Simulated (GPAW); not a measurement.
## Dielectric function and optical constants of NbAs2

Aim: the dielectric function of NbAs2, and the optical constants that follow from it.

Program: GPAW 26.7.0. Level of theory: DFT, RPBE, plane-wave PAW (GPAW data sets), scalar-relativistic, RPA, optical limit. Results are calculated unless marked as measured.

**1. The starting structure**

Symmetry: C2, No. 5, monoclinic system. Conventional cell: a = 9.357 Å, b = 3.382 Å, c = 7.792 Å, α = 90.00°, β = 119.46°, γ = 90.00°. Nearest to Nb lie 8 As at 2.54 to 2.82 Å. As has 5 Nb at 2.66 to 2.75 Å and 1 As at 2.98 Å nearest. Nearest to As lie 3 As at 2.45 to 2.84 Å and 3 Nb at 2.54 to 2.82 Å. Farther neighbours are not listed.

**2. Ground state**

The self-consistent density comes first; it also tells whether there is a gap, which decides the occupations and the need for a Drude term.

This step: DFT, RPBE, plane-wave PAW (GPAW data sets), scalar-relativistic, ground state (GPAW 26.7.0).

The input, gs.py:

```python
from ase import Atoms
from ase.dft.bandgap import bandgap
from gpaw import GPAW, PW, FermiDirac

atoms = Atoms(['Nb', 'Nb', 'As', 'As', 'As', 'As'],
              cell=[[4.678500000000, -1.691150000000, 0.000000000000],
                    [4.678500000000, 1.691150000000, 0.000000000000],
                    [-3.832228848000, 0.000000000000, 6.784488636300]],
              scaled_positions=[[0.155600000000, 0.155600000000, 0.695600000000],
                                [0.844400000000, 0.844400000000, 0.304400000000],
                                [0.417200000000, 0.393200000000, 0.607200000000],
                                [0.606800000000, 0.582800000000, 0.392800000000],
                                [0.793100000000, 0.927100000000, 0.974300000000],
                                [0.072900000000, 0.206900000000, 0.025700000000]],
              pbc=[True, True, True])
atoms.calc = GPAW(mode=PW(400), xc='RPBE', kpts={'size': (7, 7, 4), 'gamma': True},
                  occupations=FermiDirac(0.05), maxiter=150, txt='gs.txt')
print('energy (eV)', atoms.get_potential_energy())
print('Fermi level (eV)', atoms.calc.get_fermi_level())
print('valence electrons', atoms.calc.get_number_of_electrons())
print('gap (eV)', bandgap(atoms.calc, output=None)[0])
print('direct gap (eV)', bandgap(atoms.calc, direct=True, output=None)[0])
atoms.calc.write('gs.gpw')
```

Launch:

```console
OMP_NUM_THREADS=1 python gs.py
```

Numbers of over 12 decimals in the logs are rounded to 6 here.

Log:

```text
__  _  _
 | _ |_)|_||  |
 |__||  | ||/\| - 26.7.0

Versions:
  Python: 3.12.14
  ASE:    3.29.0
  Numpy:  2.5.5
  Scipy:  1.18.1
  Libxc:  7.0.0

Input parameters:
  mode=PW(ecut=400.0),
  kpts=MonkhorstPack(size=(7, 7, 4), gamma=True),
  maxiter=150,
  occupations=Occupations(name='fermi-dirac', width=0.05, fixmagmom=False),
  xc=XC(name='RPBE')

Diagonalizing LCAO Hamiltonian
Converting LCAO to pw mode

                     As

       Nb
              As

                    As
                           Nb

             As

Atoms  # Å, Bohr magnetons
|   | symbol |         x |         y |        z |    initial magnetic moments |
| 0 |     Nb | -1.209749 | -0.000000 | 4.719290 | ( 0.0000,  0.0000,  0.0000) |
| 1 |     Nb |  6.734520 | -0.000000 | 2.065198 | ( 0.0000,  0.0000,  0.0000) |
| 2 |     As |  1.464527 | -0.040588 | 4.119541 | ( 0.0000,  0.0000,  0.0000) |
| 3 |     As |  4.060244 | -0.040588 | 2.664947 | ( 0.0000,  0.0000,  0.0000) |
| 4 |     As |  4.314215 |  0.226614 | 6.610127 | ( 0.0000,  0.0000,  0.0000) |
| 5 |     As |  1.210556 |  0.226614 | 0.174361 | ( 0.0000,  0.0000,  0.0000) |

Unit cell  # Å
| periodic |         x |         y |        z |  lengths |     angles |
|      yes |  4.678500 | -1.691150 | 0.000000 | 4.974771 | 117.550216 |
|      yes |  4.678500 |  1.691150 | 0.000000 | 4.974771 | 117.550216 |
|      yes | -3.832229 |  0.000000 | 6.784489 | 7.792000 |  39.747079 |

Number of symmetries: 2
Symmetry operations  # r_c * U_cc + t_c -> r_c
|   | kind |            matrix            |
| 0 |  E   |  1, 0, 0,  0, 1, 0,  0, 0, 1 |
| 1 |  C2  |  0,-1, 0, -1, 0, 0,  0, 0,-1 |

BZ-sampling:
  Number of BZ points: 196
  Number of IBZ points: 60

  Monkhorst-Pack size: [7, 7, 4]
  Monkhorst-Pack shift: [0.0, 0.0, 0.125]

K-points  # in reciprocal-cell coordinates
|     |                                coordinates |     weight |
|   0 | (  0.00000000,   0.00000000,   0.00000000) | 0.00510204 |
|   1 | (  0.00000000,   0.00000000,   0.25000000) | 0.01020408 |
|   2 | (  0.00000000,   0.00000000,   0.50000000) | 0.00510204 |
|   3 | (  0.14285714,  -0.14285714,   0.00000000) | 0.01020408 |
|   4 | (  0.14285714,  -0.14285714,   0.25000000) | 0.02040816 |
|   5 | (  0.14285714,  -0.14285714,   0.50000000) | 0.01020408 |
|   6 | (  0.14285714,   0.00000000,  -0.25000000) | 0.02040816 |
|   7 | (  0.14285714,   0.00000000,   0.00000000) | 0.02040816 |
|   8 | (  0.14285714,   0.00000000,   0.25000000) | 0.02040816 |
|   9 | (  0.14285714,   0.00000000,   0.50000000) | 0.02040816 |
| ... |                                            |            |
|  59 | (  0.42857143,   0.42857143,   0.50000000) | 0.01020408 |

Plane wave coefficients: 1975
Cutoff: 400.0 eV

Spin-components: 1 (collinear spins)
Bands:           32
Projectors:      32
Spin-degeneracy: 2
Datatype:        complex128

Parallelization:
  kpt:    1
  domain: 1
  band:   1

Density:
  Valence electrons: 46.0
  Components: 1
  Grid points: [24 24 36]
  Charge: 0.0  # |e|

Potential:
  Grid points: [24 24 36]

species:
  Nb:
    name:    Niobium
    id:
    Z:       41.0
    valence: 13
    core:    28
    charge:  0.0  # [|e|]
    compensation charges:
      type: gauss
      rc: 0.40  # [Å]
      lmax: 2
    cutoffs:
      filter: 2.35  # [Å]
      core: 1.51  # [Å]
    projectors
    | kind |    occ | energy [eV] | rcut [Å] |
    |   4s |  2.000 |     -58.319 |    1.323 |
    |   5s |  1.000 |      -3.888 |    1.323 |
    |   4p |  6.000 |     -34.497 |    1.323 |
    |   5p |  0.000 |      -1.100 |    1.323 |
    |   4d |  4.000 |      -2.990 |    1.244 |
    |    d |        |      24.222 |    1.244 |

    Using partial waves for Nb as LCAO basis

  As:
    name:    Arsenic
    id:
    Z:       33.0
    valence: 5
    core:    28
    charge:  0.0  # [|e|]
    compensation charges:
      type: gauss
      rc: 0.33  # [Å]
      lmax: 2
    cutoffs:
      filter: 1.87  # [Å]
      core: 2.96  # [Å]
    projectors
    | kind |    occ | energy [eV] | rcut [Å] |
    |   4s |  2.000 |     -14.426 |    1.058 |
    |   4p |  3.000 |      -5.163 |    1.058 |
    |    s |        |      12.785 |    1.058 |
    |    p |        |      22.048 |    1.058 |
    |    d |        |       0.000 |    1.058 |

    Using partial waves for As as LCAO basis

Reference energy: -453863.864586  # eV

eigensolver:
  PPCG
  Converge bands: occupied
  niter=2

density mixing:
  MSR1-Mixer
  Pratt-step length: 0.05
  Maximum mixing coefficient: 0.75
  Old densities: 10
  SVD Regularization: 0.005
  Good broyden scale: 1.0
  Trust region scale: 1.0
  Backstep threshold: 4.0
  History deletion threshold: 6.0
  Fourier metric: weight=20.0, sigma=0.015

occupation numbers:
  Fermi-Dirac:
    width: 0.0500  # eV

poisson solver:
  ecut: 3200.0  # eV

xc functional:
  name: RPBE with 2 nearest neighbor stencil

convergence criteria:
- Maximum [total energy] change in last 3 cyles: 0.0005 eV / valence electron
- Maximum integral of absolute [dens]ity change: 0.0001 electrons / valence electron
- Maximum integral of absolute [eigenst]ate change: 4e-08 eV^2 / valence electron
maximum number of iterations: 150

SCF iterations
|iter     |      energy | eigst |  dens |
|iter:   1||  -41.433253 | -0.01 |       |
|iter:   2||  -40.866520 | -1.93 | -1.00 |
|iter:   3||  -39.621563 | -0.87 | -1.05 |
|iter:   4||  -39.623710 | -2.02 | -1.51 |
|iter:   5||  -39.625112c| -2.17 | -1.78 |
|iter:   6||  -39.601875 | -2.48 | -1.95 |
|iter:   7||  -39.601298 | -3.88 | -2.59 |
|iter:   8||  -39.601301c| -5.31 | -3.16 |
|iter:   9||  -39.601302c| -6.61 | -3.76 |
|iter:  10||  -39.601303c| -7.76c| -4.20c|

Converged in 10 steps
SCF loop duration: 78.967 s (7.897 s/step)
Energy contributions relative to reference atoms: (reference = -453863.864586)

Energy contributions:
  Kinetic:          52.022629
  Coulomb:         -56.491695
  Zero:             -0.194841
  External:          0.000000
  Xc:              -34.934758
  Entropy:          -0.005277
  Spinorbit:         0.000000
  ----------------------------
  Free energy:     -39.603942
  Extrapolated:    -39.601303

dipole moment: (-0.000024, 4.449391, -0.000030)  # |e|*Ang

Fermi level: 9.765
Eigenvalues  # (at kpt = [0.000, 0.000, 0.000])
| band index |      eig [eV] | occ [0-2] |
|          0 |       -45.286 |     2.000 |
|        ... |               |           |
|         15 |         7.030 |     2.000 |
|         16 |         7.636 |     2.000 |
|         17 |         7.741 |     2.000 |
|         18 |         7.963 |     2.000 |
|         19 |         7.980 |     2.000 |
|         20 |         8.584 |     2.000 |
|         21 |         8.943 |     2.000 |
|         22 |         9.518 |     1.986 |
|         23 |        10.492 |     0.000 |
|         24 |        10.941 |     0.000 |
|         25 |        11.634 |     0.000 |
|         26 |        12.348 |     0.000 |
|         27 |        12.703 |     0.000 |
|         28 |        13.394 |     0.000 |
|         29 |        13.437 |     0.000 |
|         30 |        14.252 |     0.000 |
|         31 |        14.504 |     0.000 |

No gap
No difference between direct/indirect transitions

--- standard output ---
energy (eV) -39.601303
Fermi level (eV) 9.764711
valence electrons 46.0
gap (eV) 0.0
direct gap (eV) 0.0
```

It took 87 s on 1 thread of Arm Neoverse V2, shared host; peak memory 0.24 GiB.

Numbers from this step:

```
energy       : -39.60 eV
Fermi energy : 9.765 eV
electrons    : 46
```

There are states at the Fermi level within the smearing, so the occupations stay smeared and the carriers get a Drude term.

**3. Bands for the response**

The response needs many more empty bands than the density does.

This step: DFT, RPBE, plane-wave PAW (GPAW data sets), scalar-relativistic, bands at fixed density (GPAW 26.7.0).

The input, nscf.py:

```python
from ase.dft.bandgap import bandgap
from gpaw import GPAW, FermiDirac

calc = GPAW('gs.gpw').fixed_density(kpts={'size': (10, 10, 6), 'gamma': True}, nbands=65, convergence={'bands': 59},
                                    occupations=FermiDirac(0.05), txt='nscf.txt')
print('gap (eV)', bandgap(calc, output=None)[0])
print('direct gap (eV)', bandgap(calc, direct=True, output=None)[0])
print('top band over the Fermi level (eV)', min(calc.get_eigenvalues(kpt=k)[58] for k in range(len(calc.get_ibz_k_points()))) - calc.get_fermi_level())
calc.write('full.gpw', mode='all')
```

Launch:

```console
OMP_NUM_THREADS=1 python nscf.py
```

Log:

```text
Diagonalizing LCAO Hamiltonian
Converting LCAO to pw mode
convergence criteria:
- Maximum integral of absolute [eigenst]ate change: 4e-08 eV^2 / valence electron
maximum number of iterations: 150

SCF iterations
|iter     |      energy | eigst |  dens |
|iter:   1||             | +2.77 |       |
|iter:   2||             | +1.68 |       |
|iter:   3||             | +0.54 |       |
|iter:   4||             | -0.47 |       |
|iter:   5||             | -1.31 |       |
|iter:   6||             | -2.13 |       |
|iter:   7||             | -2.85 |       |
|iter:   8||             | -3.64 |       |
|iter:   9||             | -4.35 |       |
|iter:  10||             | -5.12 |       |
|iter:  11||             | -5.81 |       |
|iter:  12||             | -6.47 |       |
|iter:  13||             | -6.94 |       |
|iter:  14||             | -7.33 |       |
|iter:  15||             | -7.65c|       |
SCF steps: 15
  __  _  _
 | _ |_)|_||  |
 |__||  | ||/\| - 26.7.0

Versions:
  Python: 3.12.14
  ASE:    3.29.0
  Numpy:  2.5.5
  Scipy:  1.18.1
  Libxc:  7.0.0

Input parameters:
  mode=PW(ecut=400.0),
  convergence={'bands': 59},
  gpts=array([24, 24, 36]),
  kpts=MonkhorstPack(size=(10, 10, 6), gamma=True),
  maxiter=150,
  nbands=65,
  occupations=Occupations(name='fermi-dirac', width=0.05, fixmagmom=False),
  parallel={},
  xc=XC(name='RPBE')

--- standard output ---
gap (eV) 0.0
direct gap (eV) 0.0
top band over the Fermi level (eV) 18.933779
```

Wall time 9.8 min (1 thread); peak memory 0.62 GiB.

**4. Dielectric function, RPA**

Local fields let the induced charge screen the field inside the cell, which as a rule lowers ε, most along directions where the density is uneven.

This step: DFT, RPBE, plane-wave PAW (GPAW data sets), scalar-relativistic, RPA, optical limit (GPAW 26.7.0).

The input, df.py:

```python
from gpaw.response.df import DielectricFunction

df = DielectricFunction('full.gpw', frequencies={'type': 'nonlinear', 'domega0': 0.03, 'omega2': 8},
                        ecut=80,
                        eta=0.2,
                        nbands=59,
                        rate=0.2,
                        txt='df.txt')
for direction in ['x', 'y', 'z']:
    df.get_dielectric_function(xc='RPA', direction=direction, filename=f'df_{direction}.csv')
```

Launch:

```console
OMP_NUM_THREADS=1 python df.py
```

Log:

```text
Using integrator: PointIntegrator
NonLinearFrequencyDescriptor(from 0.000 to 76.487 eV, 515 points)
Nonperiodic BCs:  [False False False]
Using integrator: PointIntegrator
NonLinearFrequencyDescriptor(from 0.000 to 76.487 eV, 515 points)
Nonperiodic BCs:  [False False False]
Using integrator: PointIntegrator

Calculating chi0 body with:
    Ground state adapter containing:
    Number of spins: 1
    Number of kpoints: 600
    Number of irreducible kpoints: 172
    Number of completely occupied states: 20
    Number of partially occupied states: 25

    Linear response parametrization:
    q_c: [0.0, 0.0, 0.0]
    Number of frequency points: 515
    Planewave cutoff: 80.0
    Number of bands: 59
    Number of planewaves: 169
    Broadening (eta): 0.2

Integrating chi0 body.

Symmetries of q_c:
    Direct symmetries (Uq -> q): 2
    Indirect symmetries (TUq -> q): 2
In total 4 allowed symmetries.

172 groups of equivalent kpoints. 71.333333% reduction.

Integral kind: spectral function

Calculating chi0 optical extensions with:
    Ground state adapter containing:
    Number of spins: 1
    Number of kpoints: 600
    Number of irreducible kpoints: 172
    Number of completely occupied states: 20
    Number of partially occupied states: 25

    Linear response parametrization:
    Number of frequency points: 515
    Planewave cutoff: 80.0
    Number of bands: 59
    Number of planewaves: 169
    Broadening (eta): 0.2
Integrating chi0 head and wings.

Symmetries of q_c:
    Direct symmetries (Uq -> q): 2
    Indirect symmetries (TUq -> q): 2
In total 4 allowed symmetries.

172 groups of equivalent kpoints. 71.333333% reduction.

Integral kind: spectral function wings

Calculating drude chi0 with:
    Number of frequency points:515
    Plasma frequency decay rate: 0.2 eV

    Ground state adapter containing:
    Number of spins: 1
    Number of kpoints: 600
    Number of irreducible kpoints: 172
    Number of completely occupied states: 20
    Number of partially occupied states: 25

Symmetries of q_c:
    Direct symmetries (Uq -> q): 2
    Indirect symmetries (TUq -> q): 2
In total 4 allowed symmetries.

172 groups of equivalent kpoints. 71.333333% reduction.

Integral kind: intraband
Plasma frequency:
[[1.27+0.j 0.  +0.j 0.47-0.j]
 [0.  +0.j 1.78+0.j 0.  +0.j]
 [0.47-0.j 0.  +0.j 1.63-0.j]]
```

Elapsed: 2.3 min, on 1 thread; peak memory 0.97 GiB.

Sum at mesh points, not converged in k. The Im ε by photon energy; read off at these points:

```tsv
photon energy (eV)	E ∥ x	E ∥ y	E ∥ z
1.00	14.2	15.8	15.3
1.50	16.5	13.0	15.8
2.00	19.8	14.3	18.5
2.50	22.9	17.7	18.6
2.82	25.7	18.3	19.3
3.00	24.5	18.4	18.9
3.43	23.5	18.4	19.3
3.50	23.4	18.4	19.6
3.64	23.1	18.3	19.9
4.00	21.3	17.6	18.8
4.50	18.9	16.6	16.3
5.00	15.6	14.1	12.9
5.50	12.3	11.0	10.7
6.00	9.36	8.63	8.67
6.50	7.66	7.21	6.68
7.00	6.65	6.09	5.96
7.50	5.50	4.97	5.73
8.00	5.01	4.45	5.48
8.50	4.00	4.51	4.22
9.00	3.28	3.93	3.65
9.50	2.74	3.42	3.40
10.00	2.46	3.01	3.04
10.50	2.17	2.52	2.77
11.00	1.87	2.22	2.62
11.50	1.55	1.91	2.42
12.00	1.24	1.76	2.09
12.50	1.05	1.51	1.69
13.00	0.913	1.46	1.40
13.50	0.790	1.31	1.19
14.00	0.677	1.12	1.01
14.50	0.608	0.961	0.896
15.00	0.539	0.822	0.808
15.50	0.487	0.768	0.703
16.00	0.438	0.742	0.635
16.50	0.399	0.685	0.592
17.00	0.378	0.655	0.562
17.50	0.363	0.620	0.533
18.00	0.340	0.578	0.508
18.50	0.319	0.504	0.451
```

Values under 1 per cm are given as 1; sum at mesh points, not converged in k. Table of absorption coefficient by photon energy:

```tsv
photon energy (eV)	E ∥ x (1/cm)	E ∥ y (1/cm)	E ∥ z (1/cm)
1.010	1.4e5	1.8e5	1.7e5
1.486	2.4e5	2.3e5	2.5e5
1.985	4.0e5	3.3e5	4.2e5
2.508	6.1e5	5.3e5	5.7e5
3.018	9.0e5	7.3e5	7.6e5
3.510	1.1e6	9.2e5	9.5e5
3.980	1.3e6	1.1e6	1.2e6
4.516	1.5e6	1.3e6	1.4e6
4.981	1.6e6	1.5e6	1.5e6
5.515	1.8e6	1.6e6	1.5e6
6.021	1.8e6	1.6e6	1.6e6
6.494	1.8e6	1.6e6	1.6e6
6.985	1.8e6	1.6e6	1.6e6
7.496	1.8e6	1.6e6	1.6e6
8.026	1.9e6	1.6e6	1.8e6
8.516	1.9e6	1.7e6	1.8e6
9.023	1.9e6	1.7e6	1.7e6
9.483	1.9e6	1.8e6	1.7e6
10.026	1.8e6	1.8e6	1.7e6
10.519	1.9e6	1.8e6	1.8e6
11.029	1.9e6	1.8e6	1.8e6
11.479	1.9e6	1.7e6	1.8e6
12.023	1.8e6	1.7e6	1.9e6
12.504	1.8e6	1.7e6	1.9e6
13.000	1.7e6	1.7e6	1.8e6
13.512	1.7e6	1.7e6	1.8e6
14.040	1.6e6	1.7e6	1.7e6
14.493	1.5e6	1.6e6	1.6e6
14.960	1.5e6	1.5e6	1.6e6
15.536	1.4e6	1.4e6	1.5e6
16.031	1.3e6	1.4e6	1.5e6
16.541	1.3e6	1.4e6	1.4e6
16.959	1.2e6	1.3e6	1.4e6
17.496	1.1e6	1.3e6	1.3e6
18.049	1.1e6	1.3e6	1.3e6
18.504	9.9e5	1.2e6	1.2e6
```

Sum at mesh points, not converged in k. Table of loss function −Im 1/ε at q → 0 by energy loss; read off at these points:

```tsv
energy loss (eV)	E ∥ x	E ∥ y	E ∥ z
1.0	0.0149	0.0305	0.0260
1.5	0.0192	0.0302	0.0256
2.0	0.0239	0.0309	0.0317
2.5	0.0283	0.0354	0.0376
3.0	0.0360	0.0432	0.0440
3.5	0.0410	0.0489	0.0461
4.0	0.0470	0.0550	0.0527
4.5	0.0519	0.0601	0.0599
5.0	0.0585	0.0677	0.0718
5.5	0.0652	0.0790	0.0828
6.0	0.0760	0.0961	0.0926
6.5	0.0895	0.110	0.115
7.0	0.0967	0.122	0.135
7.5	0.112	0.147	0.148
8.0	0.113	0.172	0.140
8.5	0.123	0.173	0.154
9.0	0.134	0.181	0.187
9.5	0.150	0.191	0.201
10.0	0.173	0.212	0.220
10.5	0.183	0.229	0.237
11.0	0.191	0.249	0.254
11.5	0.200	0.287	0.256
12.0	0.216	0.314	0.256
12.5	0.243	0.351	0.268
13.0	0.282	0.396	0.294
13.5	0.317	0.410	0.333
14.0	0.365	0.441	0.379
14.5	0.440	0.506	0.454
15.0	0.514	0.602	0.508
15.5	0.630	0.729	0.590
16.0	0.769	0.837	0.718
16.5	0.975	0.961	0.874
17.0	1.24	1.07	1.02
17.5	1.55	1.19	1.20
18.0	1.90	1.28	1.34
18.5	2.35	1.50	1.56
```

The reflectivity at normal incidence has structure finer than the step of the table below, so its rows give means over 1 eV, whole bins alone (the curve runs from 0.619 to 18.9 eV). Peaks (eV: height): E ∥ x 5.8: 58.4, 12.6: 60.7; E ∥ y 5.4: 53.5, 10.3: 48.3, 14.1: 46.1; E ∥ z 4.5: 53.4, 8.3: 50.4, 13.1: 51.9.

Sum at mesh points, not converged in k. Reflectivity at normal incidence against photon energy; means over each step:

```tsv
photon energy (eV)	E ∥ x (%)	E ∥ y (%)	E ∥ z (%)
2	50.1	44.7	47.5
3	52.6	47.3	48.0
4	54.4	49.3	51.5
5	56.9	52.6	52.8
6	57.8	52.1	52.4
7	56.2	50.4	47.3
8	56.2	45.6	47.9
9	57.9	46.2	47.4
10	56.5	47.5	45.4
11	57.5	47.6	44.4
12	60.3	46.0	48.2
13	60.0	43.9	51.6
14	59.2	45.6	51.5
15	56.8	44.5	49.4
16	53.5	39.4	46.8
17	47.8	35.8	41.6
18	41.7	34.6	38.0
```

Sum at mesh points, not converged in k. Im ε, E ∥ x against photon energy; read off at these points:

```tsv
photon energy (eV)	without local fields	with local fields
1.0	15.1	14.2
2.0	20.9	19.8
2.8	27.3	25.7
3.0	25.7	24.5
4.0	22.2	21.3
5.0	16.2	15.6
6.0	10.0	9.36
7.0	6.39	6.65
8.0	4.82	5.01
9.0	3.25	3.28
10.0	2.52	2.46
11.0	1.88	1.87
12.0	1.24	1.24
13.0	0.907	0.913
14.0	0.678	0.677
15.0	0.529	0.539
16.0	0.421	0.438
17.0	0.368	0.378
18.0	0.312	0.340
```

Optical constants at common wavelengths, from n + ik = √ε:

```tsv
wavelength (nm)	n x	k x	R (%) x	1/α x	n y	k y	R (%) y	1/α y
1550	5.46	1.155	49.3	107 nm	4.66	1.851	47.4	67 nm
1064	5.29	1.454	49.2	58 nm	4.30	1.656	44.2	51 nm
800	5.17	1.635	49.2	39 nm	4.30	1.512	43.4	42 nm
405	4.11	2.923	52.6	11 nm	3.83	2.390	47.2	13 nm
365	3.89	3.027	53.0	9.6 nm	3.65	2.526	47.9	11 nm
308	3.27	3.236	54.4	7.6 nm	3.23	2.734	49.1	9.0 nm
248	2.39	3.255	56.7	6.1 nm	2.38	2.961	52.9	6.7 nm
```

In reflection the computed colour is light grey: x = 0.310, y = 0.326, luminous reflectivity 48 %.

**5. What came out**

In words: At this level (RPBE, RPA) NbAs2 is a metal. The mesh is too coarse to trust the carriers' weight, the reflectivity or the colour to better than tens of per cent. In reflection the computed colour is light grey: x = 0.310, y = 0.326, luminous reflectivity 48 %. The carriers' damping of 0.2 eV is typed, not computed; it shapes the response at the lowest energies. The curves end at 19 eV, about where the summed bands run out. In this version of GPAW the matrix elements of the optical limit are incomplete, which can lower ε − 1 by up to a tenth where first-row anions or d states rule, and shift it by more in d metals. GPAW's carrier term has the form −ωp²/(ω + i·rate)², which damps like twice the rate and fails at low energy, so the curves leave the lowest energies out. The sum runs over mesh points 0.20 Å⁻¹ apart with no interpolation, so peaks are partly noise of the mesh, and the Drude plasma energy, a sum over the Fermi surface, isn't converged.

[Machine, clock and banner lines and Python warnings are left out of the logs.]

[Logs are printed without paths, hosts, clocks, repeated set-up lines and the standing remarks that a program may print on its own settings, such as how far it seeks lower states.]

[Hosts, paths, dates, database ids (printed as entryN), source tags and the programs' standing remarks are cut or masked in the printed files.]
